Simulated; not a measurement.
**V_P in BP (F-43m), charge +3**

One charge state (+3) of a vacancy in BP (F-43m), run in a cell of 54 host atoms with 1 P taken out.

Method: plane-wave PAW DFT, r2SCAN; relaxation and single points of a defect supercell at fixed charge in a uniform background.

### Step 1. The structure

The cell holds 53 atoms: 27 B and 26 P. Cell: a = 9.767 Å, b = 9.767 Å, c = 9.767 Å, α = 60.0°, β = 60.0°, γ = 60.0°. It derives from BP (space group F-43m). Nearest the centre at fractional (0.250, 0.583, 0.583): B34 at 1.99 Å, B16 at 1.99 Å, B28 at 1.99 Å, B32 at 1.99 Å, P15 at 3.26 Å, P11 at 3.26 Å, P27 at 3.26 Å, P21 at 3.26 Å. The cell carries charge +3.

Screening for the image-charge correction: ε∞ = 9.31, ε0 = 9.42, computed on the host (DFPT, PBEsol, on the r2SCAN cell), and a cell off the functional's own equilibrium shifts the ionic part.

The relaxed host is scaled by +1.5 % along all axes; the dielectric constants are those of the unstrained host.

The cell's shortest repeat is 9.8 Å.

### Step 2. Geometry, r2SCAN

Random displacements of about 0.05 Å break the site symmetry at the start, so that the relaxation can reach a distorted minimum if there is one. Forces are taken on a 2×2×2 shifted mesh. The cell holds 3 electrons fewer than the neutral one, with a uniform background that keeps it neutral on the whole.

Contents of qp3.relax/input.yaml:

```yaml
crystal:
  lattice:
    - [0.0, 6.90662457, 6.90662457]
    - [6.90662457, 0.0, 6.90662457]
    - [6.90662457, 6.90662457, 0.0]
  atoms:
    - { symbol: B, position: [0.0, 0.0, 0.0] }
    - { symbol: P, position: [0.25, 0.25, 0.25] }
    - { symbol: B, position: [0.0, 0.0, 0.33333333] }
    - { symbol: P, position: [0.25, 0.25, 0.58333333] }
    - { symbol: B, position: [0.0, 0.0, 0.66666667] }
    - { symbol: P, position: [0.25, 0.25, 0.91666667] }
    - { symbol: B, position: [0.0, 0.33333333, 0.0] }
    - { symbol: P, position: [0.25, 0.58333333, 0.25] }
    - { symbol: B, position: [0.0, 0.33333333, 0.33333333] }
    - { symbol: B, position: [0.0, 0.33333333, 0.66666667] }
    - { symbol: P, position: [0.25, 0.58333333, 0.91666667] }
    - { symbol: B, position: [0.0, 0.66666667, 0.0] }
    - { symbol: P, position: [0.25, 0.91666667, 0.25] }
    - { symbol: B, position: [0.0, 0.66666667, 0.33333333] }
    - { symbol: P, position: [0.25, 0.91666667, 0.58333333] }
    - { symbol: B, position: [0.0, 0.66666667, 0.66666667] }
    - { symbol: P, position: [0.25, 0.91666667, 0.91666667] }
    - { symbol: B, position: [0.33333333, 0.0, 0.0] }
    - { symbol: P, position: [0.58333333, 0.25, 0.25] }
    - { symbol: B, position: [0.33333333, 0.0, 0.33333333] }
    - { symbol: P, position: [0.58333333, 0.25, 0.58333333] }
    - { symbol: B, position: [0.33333333, 0.0, 0.66666667] }
    - { symbol: P, position: [0.58333333, 0.25, 0.91666667] }
    - { symbol: B, position: [0.33333333, 0.33333333, 0.0] }
    - { symbol: P, position: [0.58333333, 0.58333333, 0.25] }
    - { symbol: B, position: [0.33333333, 0.33333333, 0.33333333] }
    - { symbol: P, position: [0.58333333, 0.58333333, 0.58333333] }
    - { symbol: B, position: [0.33333333, 0.33333333, 0.66666667] }
    - { symbol: P, position: [0.58333333, 0.58333333, 0.91666667] }
    - { symbol: B, position: [0.33333333, 0.66666667, 0.0] }
    - { symbol: P, position: [0.58333333, 0.91666667, 0.25] }
    - { symbol: B, position: [0.33333333, 0.66666667, 0.33333333] }
    - { symbol: P, position: [0.58333333, 0.91666667, 0.58333333] }
    - { symbol: B, position: [0.33333333, 0.66666667, 0.66666667] }
    - { symbol: P, position: [0.58333333, 0.91666667, 0.91666667] }
    - { symbol: B, position: [0.66666667, 0.0, 0.0] }
    - { symbol: P, position: [0.91666667, 0.25, 0.25] }
    - { symbol: B, position: [0.66666667, 0.0, 0.33333333] }
    - { symbol: P, position: [0.91666667, 0.25, 0.58333333] }
    - { symbol: B, position: [0.66666667, 0.0, 0.66666667] }
    - { symbol: P, position: [0.91666667, 0.25, 0.91666667] }
    - { symbol: B, position: [0.66666667, 0.33333333, 0.0] }
    - { symbol: P, position: [0.91666667, 0.58333333, 0.25] }
    - { symbol: B, position: [0.66666667, 0.33333333, 0.33333333] }
    - { symbol: P, position: [0.91666667, 0.58333333, 0.58333333] }
    - { symbol: B, position: [0.66666667, 0.33333333, 0.66666667] }
    - { symbol: P, position: [0.91666667, 0.58333333, 0.91666667] }
    - { symbol: B, position: [0.66666667, 0.66666667, 0.0] }
    - { symbol: P, position: [0.91666667, 0.91666667, 0.25] }
    - { symbol: B, position: [0.66666667, 0.66666667, 0.33333333] }
    - { symbol: P, position: [0.91666667, 0.91666667, 0.58333333] }
    - { symbol: B, position: [0.66666667, 0.66666667, 0.66666667] }
    - { symbol: P, position: [0.91666667, 0.91666667, 0.91666667] }
  host:
    repeats: [3, 3, 3]
    atoms:
      - { symbol: B, position: [0.0, 0.0, 0.0] }
      - { symbol: P, position: [0.75, 0.75, 0.75] }
total_charge: 3
basis:
  ecutwfc: 500
  xc_grid: 2
hamiltonian:
  xc: r2scan
  pseudopotentials: { kind: paw, paw: { folder: soft_1 } }
kpoints:
  mp_grid: { grid: [2, 2, 2], shift: [0.5, 0.5, 0.5] }
scf:
  occupations: { method: fixed }
  max_iter: 60
output:
  forces: true
  charged_corrections:
    epsilon: 9.31
    static_epsilon: 9.42
    defect_position: [0.25, 0.583333, 0.583333]
relax:
  f_tol: 0.02
  max_steps: 80
  random_displacement: { amplitude: 0.05, seed: 4837 }
checkpoint:
  write: "../qp3.relax.run"
  compress: false
  write_wavefunctions: true
  write_every: 100000
```

On the command line:

```console
$ dft run input.yaml --threads 4 --pin off --max-ram 7536MiB --backend cpu --events-out ev --progress --plain --runs-dir out
```

Numbers of over 12 decimals in the logs are rounded to 6 here.

The program printed:

```text
[... repeated set-up lines and file paths are left out, and long positions are rounded to six places ...]
Engine: dft, x86_64-unknown-linux-gnu
Pseudopotentials: kind: paw
Pseudopotential: B, paw, valence charge 3, recommended cutoff 500 eV (meta_gga), soft_1/B.paw
Pseudopotential: P, paw, valence charge 5, recommended cutoff 500 eV (meta_gga), soft_1/P.paw
Functional definition: r2SCAN
  parameter k0 = 0.174
  parameter k1 = 0.065
  parameter a1 = 4.9479
  exchange = r2scan_x(k0 = k0, k1 = k1, a1 = a1)
  correlation = r2scan_c
Crystal: 53 atoms, lattice volume = 658.912 Å³
Basis set: ecut = 500 eV, 16625 PW (Γ), exchange–correlation on 144×144×144 points (8 copies of the dense FFT grid, shifted against one another)
Bands: 157, of which v1, the nominal top of the filled ones, is band 104 counted from 1 (103 counted from 0)
Symmetry: 1 space group operations
k-points: 4 of 8 (time reversal used)
Non-local potential: B, projectors of the file, l = 0: 2, l = 1: 2, l = 2: 1
Non-local potential: P, projectors of the file, l = 0: 2, l = 1: 2, l = 2: 1
PAW form: soft (Blöchl's): semilocal exchange-correlation on the pseudo side does not see the compensation charge
PAW frozen core: B, regenerated for the run's functional (the file was generated under x = pbe(κ = 0.804, μ = 0.219515), c = pbe(β = 0.066725))
PAW frozen core: P, regenerated for the run's functional (the file was generated under x = pbe(κ = 0.804, μ = 0.219515), c = pbe(β = 0.066725))
PAW one-centre angular grid: B, 302 points (default); XC on 223 of its mesh's 2233 points in the sphere
PAW one-centre angular grid: P, 302 points (default); XC on 160 Gauss nodes
Initial density: superposition of atomic densities (chi_scale 0.1, normalization cell, long waves kept (reshape's long-wave potential 0.02 eV rms))
Initial wavefunctions: pseudopotential atomic-orbital guess
Functional: x = r2scan, c = r2scan; τ floored in thin density (d = 2e-4 eV/Å³)
SCF iter   1: F=—  HF=-24016.624752 eV  |F-HF|=—  |Δ(HF+E_count)|=         —  Δρ=7.96e-2  dr2=5.00e1  dr2_τ=4.44e0  ethr=3.10e-3  ⟨swp⟩=5.0  Hψ=2306  notcnv=0  defer=196
preconditioner: auto → Resta (q_TF=auto, 2.251 Å⁻¹)  ε∞=4.5  [insulator: Δε(μ)=0.182 eV  Ē_g=11.169 eV  n_scr=136 (ndim 8)  ℏωp=20.9 eV  f_vac=0.000  ε∞_Penn≈4.5]
SCF iter   2: F=—  HF=-24008.196684 eV  |F-HF|=—  |Δ(HF+E_count)|=    8.43e0  Δρ=3.87e-2  dr2=9.46e0  dr2_τ=2.47e-1  ethr=3.10e-3  ⟨swp⟩=3.0  Hψ=1099  notcnv=0  defer=204
SCF iter   3: F=—  HF=-24007.513845 eV  |F-HF|=—  |Δ(HF+E_count)|=   6.83e-1  Δρ=1.20e-2  dr2=1.25e0  dr2_τ=5.05e-2  ethr=3.10e-3  ⟨swp⟩=3.0  Hψ=734  notcnv=0  defer=204
SCF iter   4: F=—  HF=-24007.459459 eV  |F-HF|=—  |Δ(HF+E_count)|=   5.44e-2  Δρ=2.66e-3  dr2=6.47e-2  dr2_τ=3.00e-3  ethr=6.00e-4  ⟨swp⟩=3.5  Hψ=889  notcnv=0  defer=204
SCF iter   5: F=—  HF=-24007.470396 eV  |F-HF|=—  |Δ(HF+E_count)|=   1.09e-2  Δρ=7.17e-4  dr2=2.85e-3  dr2_τ=2.26e-4  ethr=3.11e-5  ⟨swp⟩=3.5  Hψ=959  notcnv=0  defer=204
SCF iter   6: F=—  HF=-24007.471438 eV  |F-HF|=—  |Δ(HF+E_count)|=   1.04e-3  Δρ=2.10e-4  dr2=5.83e-4  dr2_τ=2.48e-5  ethr=1.37e-6  ⟨swp⟩=2.5  Hψ=1051  notcnv=0  defer=204
SCF iter   7: F=—  HF=-24007.471437 eV  |F-HF|=—  |Δ(HF+E_count)|=   1.44e-6  Δρ=4.28e-5  dr2=2.21e-5  dr2_τ=1.16e-6  ethr=2.80e-7  ⟨swp⟩=2.0  Hψ=693  notcnv=0  defer=204
SCF iter   8: F=-24007.471437 eV  HF=-24007.471438 eV  |F-HF|=4.40e-7  |Δ(HF+E_count)|=   1.07e-6  Δρ=1.18e-5  dr2=1.28e-6  dr2_τ=6.17e-8  ethr=4.81e-9  ⟨swp⟩=5.0  Hψ=1947  notcnv=0
SCF 1 converged in 8 iterations: F = -24007.471437 eV  dr2 = 1.28e-6
  greatest PAW one-centre occupation: 0.762 electrons in one spin orbital (limit 2), on the P atom at site 34 (counted from 0), in its partial waves of l = 0
relax step   1: F+E_penalty+E_count = -24007.47143731 eV  Δ(F+E_penalty+E_count) = +0.000e0 eV  max|allowed force component| = 1.592e0 eV/Å  Δτ_max = 0.0000 Å  (8 SCF iters, dr2 threshold 1.00e-5 eV, accepted)
[... the SCF cycles and remarks between the steps are left out from here to the last step ...]
relax step   2: F+E_penalty+E_count = -24009.19838849 eV  Δ(F+E_penalty+E_count) = -1.727e0 eV  max|allowed force component| = 1.176e0 eV/Å  Δτ_max = 0.1947 Å  (10 SCF iters, dr2 threshold 1.00e-4 eV, accepted)
relax step   3: F+E_penalty+E_count = -24010.09551364 eV  Δ(F+E_penalty+E_count) = -8.971e-1 eV  max|allowed force component| = 6.265e-1 eV/Å  Δτ_max = 0.1950 Å  (6 SCF iters, dr2 threshold 8.65e-5 eV, accepted)
relax step   4: F+E_penalty+E_count = -24010.24789371 eV  Δ(F+E_penalty+E_count) = -1.524e-1 eV  max|allowed force component| = 1.507e-1 eV/Å  Δτ_max = 0.0451 Å  (5 SCF iters, dr2 threshold 1.00e-4 eV, accepted)
relax step   5: F+E_penalty+E_count = -24010.24141068 eV  Δ(F+E_penalty+E_count) = +6.483e-3 eV  max|allowed force component| = 1.959e-1 eV/Å  Δτ_max = 0.0133 Å  (5 SCF iters, dr2 threshold 1.42e-6 eV, rejected (line search))
relax step   6: F+E_penalty+E_count = -24010.25668112 eV  Δ(F+E_penalty+E_count) = -8.787e-3 eV  max|allowed force component| = 2.923e-2 eV/Å  Δτ_max = 0.0066 Å  (6 SCF iters, accepted)
relax step   7: F+E_penalty+E_count = -24010.25691755 eV  Δ(F+E_penalty+E_count) = -2.364e-4 eV  max|allowed force component| = 4.377e-3 eV/Å  Δτ_max = 0.0022 Å  (4 SCF iters, accepted)
relax step   8: F+E_penalty+E_count = -24010.25693486 eV  Δ(F+E_penalty+E_count) = -1.731e-5 eV  max|allowed force component| = 4.175e-3 eV/Å  Δτ_max = 0.0004 Å  (3 SCF iters, accepted)
relax step   9: F+E_penalty+E_count = -24010.25696677 eV  Δ(F+E_penalty+E_count) = -3.191e-5 eV  max|allowed force component| = 6.321e-3 eV/Å  Δτ_max = 0.0005 Å  (4 SCF iters, accepted)
relax step  10: F+E_penalty+E_count = -24010.25697512 eV  Δ(F+E_penalty+E_count) = -8.346e-6 eV  max|allowed force component| = 2.375e-2 eV/Å  Δτ_max = 0.0031 Å  (5 SCF iters, accepted)
relax step  11: F+E_penalty+E_count = -24010.25708273 eV  Δ(F+E_penalty+E_count) = -1.076e-4 eV  max|allowed force component| = 9.156e-3 eV/Å  Δτ_max = 0.0016 Å  (4 SCF iters, dr2 threshold 5.64e-7 eV, accepted)
relax step  12: F+E_penalty+E_count = -24010.25708274 eV  Δ(F+E_penalty+E_count) = -1.131e-8 eV  max|allowed force component| = 9.124e-3 eV/Å  Δτ_max = 0.0000 Å  (2 SCF iters, accepted)
relax step  13: F+E_penalty+E_count = -24010.25715126 eV  Δ(F+E_penalty+E_count) = -6.852e-5 eV  max|allowed force component| = 8.004e-3 eV/Å  Δτ_max = 0.0008 Å  (4 SCF iters, accepted)
relax step  14: F+E_penalty+E_count = -24010.25675387 eV  Δ(F+E_penalty+E_count) = +3.974e-4 eV  max|allowed force component| = 3.203e-2 eV/Å  Δτ_max = 0.0045 Å  (5 SCF iters, rejected (line search))
relax step  15: F+E_penalty+E_count = -24010.25722614 eV  Δ(F+E_penalty+E_count) = -7.487e-5 eV  max|allowed force component| = 3.330e-3 eV/Å  Δτ_max = 0.0009 Å  (5 SCF iters, accepted)
SCF iter   1: F=—  HF=-24010.257553 eV  |F-HF|=—  |Δ(HF+E_count)|=         —  Δρ=3.53e-4  dr2=7.47e-4  dr2_τ=1.03e-4  ethr=3.19e-6  ⟨swp⟩=4.0  Hψ=1248  notcnv=0  defer=204
SCF iter   2: F=—  HF=-24010.257470 eV  |F-HF|=—  |Δ(HF+E_count)|=   8.38e-5  Δρ=1.82e-4  dr2=1.71e-4  dr2_τ=1.04e-6  ethr=3.59e-7  ⟨swp⟩=2.0  Hψ=875  notcnv=0  defer=204
SCF iter   3: F=—  HF=-24010.257426 eV  |F-HF|=—  |Δ(HF+E_count)|=   4.40e-5  Δρ=1.51e-5  dr2=1.13e-6  dr2_τ=1.28e-7  ethr=8.23e-8  ⟨swp⟩=2.0  Hψ=745  notcnv=0  defer=202
SCF iter   4: F=—  HF=-24010.257240 eV  |F-HF|=—  |Δ(HF+E_count)|=   1.86e-4  Δρ=5.55e-6  dr2=1.26e-7  dr2_τ=3.68e-9  ethr=4.81e-11  ⟨swp⟩=6.0  Hψ=2347  notcnv=0
SCF iter   5: F=-24010.257240 eV  HF=-24010.257240 eV  |F-HF|=7.28e-11  |Δ(HF+E_count)|=   6.38e-8  Δρ=1.05e-6  dr2=7.20e-9  dr2_τ=2.87e-10  ethr=4.81e-11  ⟨swp⟩=4.2  Hψ=1756  notcnv=0
SCF 16 converged in 5 iterations: F = -24010.257240 eV  dr2 = 7.20e-9
relax step  16: F+E_penalty+E_count = -24010.25724002 eV  Δ(F+E_penalty+E_count) = -1.388e-5 eV  max|allowed force component| = 5.663e-3 eV/Å  Δτ_max = 0.0020 Å  (5 SCF iters, accepted)
NSCF: frozen V_eff on 4 k-points
the band table was solved once a step of the walk had ended and its energy, with any forces and stress, was formed, with the checks that follow a solve (4086 applications of the Hamiltonian). They found nothing against the state; [...]
iter 1 solved again at ethr=3.48e-12 eV; its pass at ethr=3.10e-3 eV (dr2=7.24e-9 eV) is discarded
SCF iter   1: F=—  HF=-24010.257240 eV  |F-HF|=—  |Δ(HF+E_count)|=         —  Δρ=1.05e-6  dr2=7.25e-9  dr2_τ=2.89e-10  ethr=3.48e-12  ⟨swp⟩=1.0  Hψ=1752  notcnv=0
SCF iter   2: F=-24010.257240 eV  HF=-24010.257240 eV  |F-HF|=7.64e-10  |Δ(HF+E_count)|=   1.06e-9  Δρ=5.94e-7  dr2=1.80e-9  dr2_τ=2.38e-11  ethr=3.48e-12  ⟨swp⟩=3.0  Hψ=1319  notcnv=0
SCF 17 converged in 2 iterations: F = -24010.257240 eV  dr2 = 1.80e-9
NSCF: frozen V_eff on 4 k-points
the band table was solved once a step of the walk had ended and its energy, with any forces and stress, was formed, with the checks that follow a solve (2456 applications of the Hamiltonian). They found nothing against the state; [...]
SCF converged after 2 iterations
Free energy (F): -24010.257240 eV
Harris-Foulkes:  -24010.257240 eV  (|F-HF|=7.64e-10)
Internal energy: -24010.257240 eV  (E = F + TS)
E sigma→0 (E₀):  -24010.257240 eV
Fermi energy:    7.788602 eV
--- Per-component energies (eV) ---
  E_band       = 324.642878
  E_kinetic    = 3070.214233
  E_local      = -2051.645624  (includes V_loc(G=0)·N_el)
  E_nonlocal   = 1011.820551
  E_hartree    = 614.444743
  E_xc         = -2615.941790
  E_vxc        = -2797.782141  (∫ρ·V_xc dr)
  E_paw        = -16861.027466  (= ΣΔE_a)
  E_vpaw       = -263.913267  (= ΣTr[D̂ρ^β])
  E_aug_tail   = 0.000003  (compensation charges beyond the density's cutoff)
  E_vtau       = 127.059706  (kinetic-family band-sum trace: ∫τ·v_τ [+ j·A + Jᵃ·Aᵃ] dr)
  E_ewald      = -7175.262051
  E_core_change = -2.859838  (= ΣΔE_core)
  E_smearing   = -0.000000  (= −TS)
  E_closure    = 0.000000  (closes the sum)
  E_deformation_potential = 45.502780  (in the stress; not in F)
  Σ components = -24010.257240   (vs F -24010.257240, Δ=0.00e0)
--- Forces (eV/Å), atoms counted from 1 ---
  atom   1  B      0.00463545    -0.00506397     0.00054563
  atom   2  P     -0.00447096     0.00316166    -0.00016970
  [... 1 atom left out ...]
  atom   4  P     -0.00489161     0.00119896    -0.00166609
  [... 3 atoms left out ...]
  atom   8  P     -0.00383156     0.00452846    -0.00068662
  [... 4 atoms left out ...]
  atom  13  P      0.00070383     0.00163213     0.00206021
  [... 1 atom left out ...]
  atom  15  P     -0.00184506     0.00043130    -0.00048537
  atom  16  B      0.00115695    -0.00146657     0.00245140
  [... 4 atoms left out ...]
  atom  21  P     -0.00127410     0.00254376    -0.00441068
  [... 3 atoms left out ...]
  atom  25  P     -0.00212056     0.00263400    -0.00232477
  [... 2 atoms left out ...]
  atom  28  B      0.00063617     0.00195984     0.00341282
  [... 3 atoms left out ...]
  atom  32  B     -0.00067982    -0.00034934     0.00017504
  [... 1 atom left out ...]
  atom  34  B     -0.00105814     0.00039169     0.00018323
  [... 19 atoms left out ...]
  max |Σ_I F_I| component: 4.36e-3 eV/Å
--- Charged-cell corrections in eV (Makov–Payne, q = +3.000 e, ε = 9.420) ---
  F (periodic)     = -24010.257240  (uncorrected; the corrections below are reported, never added to it)
  E_corr1          = +2.283199  (monopole, q²α_M/2εL)
  F Makov-Payne    = -24007.974041  (F + E_corr1; no measured alignment; for a localised charge, not one spread in a band: unchecked)
  no potential alignment in this run, which stands beside a crystal: run the host's input off dft write-host-input, and read the two finished runs by dft place-levels (neither reads a slab, a wire or a sheet, whose cell leaves a vacuum)
--- Band table (eV) ---
  k-point 0: bands = ["-7.3950", "-6.4345", "-5.8699", "-5.8695", [... 149 left out ...] "14.4839", "14.4928", "14.4933", "14.8633"]
  k-point 1: bands = ["-7.0745", "-6.7477", "-6.4018", "-6.1610", [... 149 left out ...] "14.4214", "14.4696", "14.5580", "14.6667"]
  [... further k-points left out ...]
--- Relaxed structure (16 steps of the walk, 14 accepted, 0 SCFs on fresh bases) ---
  F+E_penalty+E_count = -24010.25724002 eV   max|allowed force component| = 5.663e-3 eV/Å
  atoms:
    - { symbol: B, position: [0.000114, -0.000544, -0.000562] }
    - { symbol: P, position: [0.250001, 0.250945, 0.248841] }
    [... 1 atom left out ...]
    - { symbol: P, position: [0.248166, 0.251014, 0.580431] }
    [... 3 atoms left out ...]
    - { symbol: P, position: [0.248401, 0.582094, 0.249511] }
    [... 4 atoms left out ...]
    - { symbol: P, position: [0.248239, 0.919972, 0.249920] }
    [... 1 atom left out ...]
    - { symbol: P, position: [0.248053, 0.920379, 0.580334] }
    - { symbol: B, position: [-0.047681, 0.683076, 0.681664] }
    [... 4 atoms left out ...]
    - { symbol: P, position: [0.586509, 0.251153, 0.580520] }
    [... 3 atoms left out ...]
    - { symbol: P, position: [0.586376, 0.581786, 0.250113] }
    [... 2 atoms left out ...]
    - { symbol: B, position: [0.349596, 0.285369, 0.681844] }
    [... 3 atoms left out ...]
    - { symbol: B, position: [0.349416, 0.683073, 0.284552] }
    [... 1 atom left out ...]
    - { symbol: B, position: [0.349751, 0.683317, 0.682021] }
    [... 19 atoms left out ...]
```

Elapsed: 2.8 min, on 4 threads of Intel Xeon Platinum 8375C at 2.90GHz (Ice Lake), shared host; peak memory 3 GiB.

The steps of the relaxation:

```tsv
step	energy less that of the first step (eV)	largest force component (eV/Å)
1	0.0000	1.5920
2	-1.7270	1.1763
3	-2.6241	0.6265
4	-2.7765	0.1507
5	-2.7700	0.1959
6	-2.7852	0.0292
7	-2.7855	0.0044
8	-2.7855	0.0042
9	-2.7855	0.0063
10	-2.7855	0.0238
11	-2.7856	0.0092
12	-2.7856	0.0091
13	-2.7857	0.0080
14	-2.7853	0.0320
15	-2.7858	0.0033
16	-2.7858	0.0057
```

Relaxation steps 5, 14 were tried and not accepted.

The atoms that moved most (Å, from the sites as typed, ahead of the random displacement, the mean shift of all atoms taken out):

```tsv
atom	dx	dy	dz	length
B34	0.226	0.224	0.225	0.390
B28	-0.222	0.221	-0.222	0.384
B32	-0.219	-0.222	0.221	0.382
B16	0.221	-0.221	-0.219	0.382
P15	0.010	-0.030	0.009	0.033
P4	-0.008	-0.028	-0.009	0.031
P51	0.008	-0.009	0.027	0.029
P13	0.027	-0.008	0.008	0.029
```

The largest force component ends at 0.0057 eV/Å, within the tolerance of 0.02 eV/Å. The energy fell by 2.79 eV, counted from the randomly displaced start.

Neighbours of the ideal centre at the end:

```tsv
atom	distance (Å)
B16	2.374
B28	2.376
B34	2.380
B32	2.383
P47	3.259
P11	3.261
P6	3.261
P21	3.266
P27	3.266
P51	3.268
P15	3.268
P45	3.269
P4	3.269
P25	3.270
P13	3.272
P8	3.275
```

(Continued in part 2 of 2.)

[Logs are printed without paths, hosts, clocks, repeated set-up lines and the standing remarks that a program may print on its own settings, such as how far it seeks lower states.]

[Hosts, paths, dates, database ids (printed as entryN), source tags and the programs' standing remarks are cut or masked in the printed files.]

[A defect's name tells the site on which it was built; relaxed atoms can leave that site.]

[For some hosts the program warned that the k-mesh of the response run may be too coarse for force constants and the static dielectric constant; such warnings are not shown here.]
